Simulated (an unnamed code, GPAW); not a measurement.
# Energy-loss spectra of MoS2 (model structure) at finite momentum

What would EELS show for MoS2 (model structure) at finite q? The structure is a model built here, which may or may not match a known phase. The cell is first relaxed with the unnamed code.

Calculated with GPAW 26.7.0; DFT, PBE, plane-wave PAW (GPAW data sets), scalar-relativistic, RPA, finite momentum transfer.

Report form: the programs' logs are mostly left out.

**1. The starting structure**

The cell holds 3 atoms: 1 Mo and 2 S. Its edges and angles: a = 3.093 Å, b = 3.093 Å, c = 29.962 Å, α = 90.0°, β = 90.0°, γ = 120.0°. All Se replaced by S in a single layer of MoSe2. Vacuum lies along c. The height across the vacuum is the one that the program set for its solve, not the one typed.

**2. Relaxation**

Spectra hang on bond lengths, so the cell is first brought to its minimum.

This step: DFT, PBE, plane-wave PAW, default files, scalar-relativistic, relaxation (unnamed code).

Input file input.yaml:

```yaml
crystal:
  lattice:
    - [3.093477419, -5.8e-09, 0.0]
    - [-1.5467387045, 2.6790300338, 0.0]
    - [0.0, 0.0, 19.30763106]
  atoms:
    - { symbol: Mo, position: [0.0, 0.0, 0.5] }
    - { symbol: S, position: [0.3333333333, 0.6666666667, 0.57978623] }
    - { symbol: S, position: [0.3333333333, 0.6666666667, 0.42021377] }
  periodic: [true, true, false]
kpoints:
  mp_grid: { grid: [8, 8, 1] }
scf:
  occupations: { method: fermi_dirac, width: 0.05 }
hamiltonian:
  xc: pbe
output:
  forces: true
  stress: true
relax:
  f_tol: 0.02
  max_steps: 50
  cell: {}
```

Launch:

```console
$ dft run input.yaml --threads 1 --pin off --max-ram 4096MiB --backend cpu --events-out ev --progress --plain --runs-dir out
```

Run time: 17 s. Hardware: 1 thread of Arm Neoverse V2, shared host; peak memory 0.4 GiB.

With the open boundary the program solves in a cell lengthened to 30.0 Å along the normal; volumes below are of that cell.

Relaxation path:

```tsv
step	energy less that of the first step (eV)	largest force component (eV/Å)	volume (Å³)
1	0.0000	1.0965	248.31
2	-0.1349	0.0431	264.25
3	-0.1352	0.0434	262.83
4	-0.1354	0.0016	263.18
5*	-0.1357	0.0018	263.18
```

Relaxation steps marked * repeat the geometry before them on a plane-wave basis chosen anew for their cell, so energy and pressure can jump there.

Forces are held to the 12 operations that the run works with; a distortion that breaks them can't arise in this run.

```tsv
cell as run	before	after	change
a (Å)	3.093	3.185	+3.0 %
b (Å)	3.093	3.185	+3.0 %
```

The atoms that moved most (Å, along periodic axes as changes of fractional coordinates times the final cell, across vacuum about the mean position):

```tsv
atom	dx	dy	dz	length
S3	0.000	0.000	-0.022	0.022
S2	0.000	0.000	0.022	0.022
```

Final coordinates:

```xyz
3
Lattice="3.1847 0.0000 0.0000 -1.5924 2.7581 0.0000 0.0000 0.0000 29.9619" Properties=species:S:1:pos:R:3
Mo    0.0000    0.0000    9.6538
S     0.0000    1.8387   11.2166
S     0.0000    1.8387    8.0910
```

The relaxation ends with a largest force component of 0.0018 eV/Å.

**3. Ground state**

First the ground state: is it a metal or has it a gap?

This step: DFT, PBE, plane-wave PAW (GPAW data sets), scalar-relativistic, ground state (GPAW 26.7.0).

The cell differs from the one that the last finished run ended in (c 29.962 → 19.308 Å).

Input file gs.py:

```python
from ase import Atoms
from ase.dft.bandgap import bandgap
from gpaw import GPAW, PW, FermiDirac

atoms = Atoms(['Mo', 'S', 'S'],
              cell=[[3.184736567706, -0.000000005973, 0.000000000000],
                    [-1.592368278680, 2.758062774981, 0.000000000000],
                    [0.000000000000, 0.000000000000, 19.307631060000]],
              scaled_positions=[[0.000000000000, 0.000000000000, 0.500000000000],
                                [0.333333333333, 0.666666666667, 0.580940990200],
                                [0.333333333333, 0.666666666667, 0.419059009800]],
              pbc=[True, True, False])
atoms.calc = GPAW(mode=PW(450), xc='PBE', kpts={'size': (8, 8, 1), 'gamma': True},
                  occupations=FermiDirac(0.05), maxiter=150, txt='gs.txt')
print('energy (eV)', atoms.get_potential_energy())
print('Fermi level (eV)', atoms.calc.get_fermi_level())
print('valence electrons', atoms.calc.get_number_of_electrons())
print('gap (eV)', bandgap(atoms.calc, output=None)[0])
print('direct gap (eV)', bandgap(atoms.calc, direct=True, output=None)[0])
atoms.calc.write('gs.gpw')
```

Launch:

```console
$ OMP_NUM_THREADS=1 python gs.py
```

Numbers from this step:

- energy: -22.10 eV
- Fermi energy: -0.8201 eV
- gap on the k-mesh: 1.816 eV
- direct gap on the mesh: 1.962 eV
- electrons: 26

There is a gap, 1.82 eV on this mesh (points off the mesh can give less).

**4. Bands for the response**

The response needs many more empty bands than the density does.

This step: DFT, PBE, plane-wave PAW (GPAW data sets), scalar-relativistic, bands at fixed density (GPAW 26.7.0).

Input file nscf.py:

```python
from ase.dft.bandgap import bandgap
from gpaw import GPAW, FermiDirac

calc = GPAW('gs.gpw').fixed_density(kpts={'size': (24, 24, 1), 'gamma': True}, nbands=52, convergence={'bands': 46},
                                    occupations=FermiDirac(0.001), txt='nscf.txt')
print('gap (eV)', bandgap(calc, output=None)[0])
print('direct gap (eV)', bandgap(calc, direct=True, output=None)[0])
print('top band over the Fermi level (eV)', min(calc.get_eigenvalues(kpt=k)[45] for k in range(len(calc.get_ibz_k_points()))) - calc.get_fermi_level())
calc.write('full.gpw', mode='all')
```

Launch:

```console
$ OMP_NUM_THREADS=1 python nscf.py
```

Read-outs, printed or worked out from the files:

- gap on the k-mesh: 1.639 eV
- direct gap on the mesh: 1.658 eV

**5. Loss at finite momentum**

The inverse dielectric function at finite momentum is what electrons and inelastic X-rays measure.

This step: DFT, PBE, plane-wave PAW (GPAW data sets), scalar-relativistic, RPA, finite momentum transfer (GPAW 26.7.0).

Input file eels.py:

```python
import numpy as np
from gpaw.response.df import DielectricFunction

df = DielectricFunction('full.gpw', frequencies={'type': 'nonlinear', 'domega0': 0.03, 'omega2': 8},
                        ecut=50,
                        eta=0.1,
                        nbands=46,
                        truncation='2D',
                        txt='df.txt')
for i, q_c in enumerate([[0.0000000000, 0.0416666667, 0.0000000000], [0.0000000000, 0.0833333333, 0.0000000000], [0.0000000000, 0.2083333333, 0.0000000000], [0.0000000000, 0.3333333333, 0.0000000000], [0.0000000000, 0.5000000000, 0.0000000000]]):
    df.get_eels_spectrum(xc='RPA', q_c=np.array(q_c), filename=f'eels_{i}.csv')
```

Launch:

```console
$ OMP_NUM_THREADS=1 python eels.py
```

This step gave:

```
centre of weight of the strongest loss peak in the window : 7.550 eV
```

The loss function −Im 1/ε(q,E) has structure finer than the step of the table below, so its rows give means over 0.5 eV, whole bins alone (the curve runs from 0 to 17.5 eV). Peaks (eV: height): q = 0.09 Å⁻¹ 7.85: 1.84, 12.34: 1.41; q = 0.19 Å⁻¹ 8.15: 0.906, 16.03: 1.16; q = 0.47 Å⁻¹ 8.45: 0.408, 16.44: 0.560; q = 0.76 Å⁻¹ 8.64: 0.248, 16.23: 0.300; q = 1.14 Å⁻¹ 6.33: 0.0849, 9.28: 0.210, 17.28: 0.197.

The momentum lies along (0.00, 1.00, 0.00); shown as far as the bands summed reach, 17 eV; for a sheet the height is as the program scales it. Loss function −Im 1/ε(q,E) against energy loss; means over each step:

```tsv
energy loss (eV)	q = 0.09 Å⁻¹	q = 0.19 Å⁻¹	q = 0.47 Å⁻¹	q = 0.76 Å⁻¹	q = 1.14 Å⁻¹
0.5	0.00249	0.00108	4.5e-4	3.1e-4	2.0e-4
1.0	0.00584	0.00244	0.00100	7.0e-4	4.3e-4
1.5	0.0184	0.00575	0.00195	0.00139	8.0e-4
2.0	0.0577	0.0216	0.00799	0.00597	0.00209
2.5	0.0833	0.0406	0.0219	0.0173	0.00925
3.0	0.197	0.0768	0.0353	0.0237	0.0182
3.5	0.313	0.121	0.0510	0.0367	0.0187
4.0	0.371	0.145	0.0544	0.0402	0.0244
4.5	0.440	0.160	0.0613	0.0408	0.0316
5.0	0.583	0.219	0.0717	0.0456	0.0310
5.5	0.740	0.286	0.0999	0.0571	0.0359
6.0	0.678	0.261	0.0979	0.0698	0.0579
6.5	0.969	0.326	0.111	0.0854	0.0767
7.0	1.30	0.489	0.156	0.0863	0.0613
7.5	1.37	0.552	0.176	0.0961	0.0661
8.0	1.57	0.835	0.235	0.131	0.0795
8.5	0.880	0.738	0.383	0.224	0.0936
9.0	0.693	0.476	0.339	0.242	0.141
9.5	0.736	0.427	0.221	0.209	0.156
10.0	0.640	0.388	0.157	0.125	0.102
10.5	0.776	0.409	0.179	0.122	0.0976
11.0	0.991	0.468	0.188	0.118	0.0979
11.5	1.20	0.580	0.199	0.127	0.0853
12.0	1.19	0.631	0.218	0.144	0.0902
12.5	1.36	0.759	0.257	0.148	0.107
13.0	1.25	0.835	0.276	0.154	0.114
13.5	1.24	0.916	0.326	0.169	0.117
14.0	1.22	0.924	0.349	0.197	0.126
14.5	1.14	0.985	0.360	0.205	0.124
15.0	1.04	1.01	0.393	0.212	0.130
15.5	0.932	1.04	0.430	0.241	0.129
16.0	0.862	1.11	0.495	0.272	0.149
16.5	0.573	0.878	0.527	0.284	0.167
17.0	0.543	0.725	0.471	0.271	0.184
```

**6. Outcome**

```yaml
centre_of_weight_of_the_strongest_loss_peak_in_the_window: 7.55 eV
```

**Reading.** At q = 0.09 Å⁻¹ the loss function has distinct maxima near 7.1 eV, 7.9 eV, 11.6 eV and 12.3 eV. Heights and fine structure depend on the k-mesh and the broadening typed. The window ends at 17 eV, and stronger loss can lie above it. Excitons are missing, and the PBE gap sets the onset of loss too low as a rule. Besides steps told in other documents, this task had 1 step that the program refused or didn't finish; those not told in a step above aren't shown.

[Machine, clock and banner lines and Python warnings are left out of the logs.]

[Logs are printed without paths, hosts, clocks, repeated set-up lines and the standing remarks that a program may print on its own settings, such as how far it seeks lower states.]

[Hosts, paths, dates, database ids (printed as entryN), source tags and the programs' standing remarks are cut or masked in the printed files.]
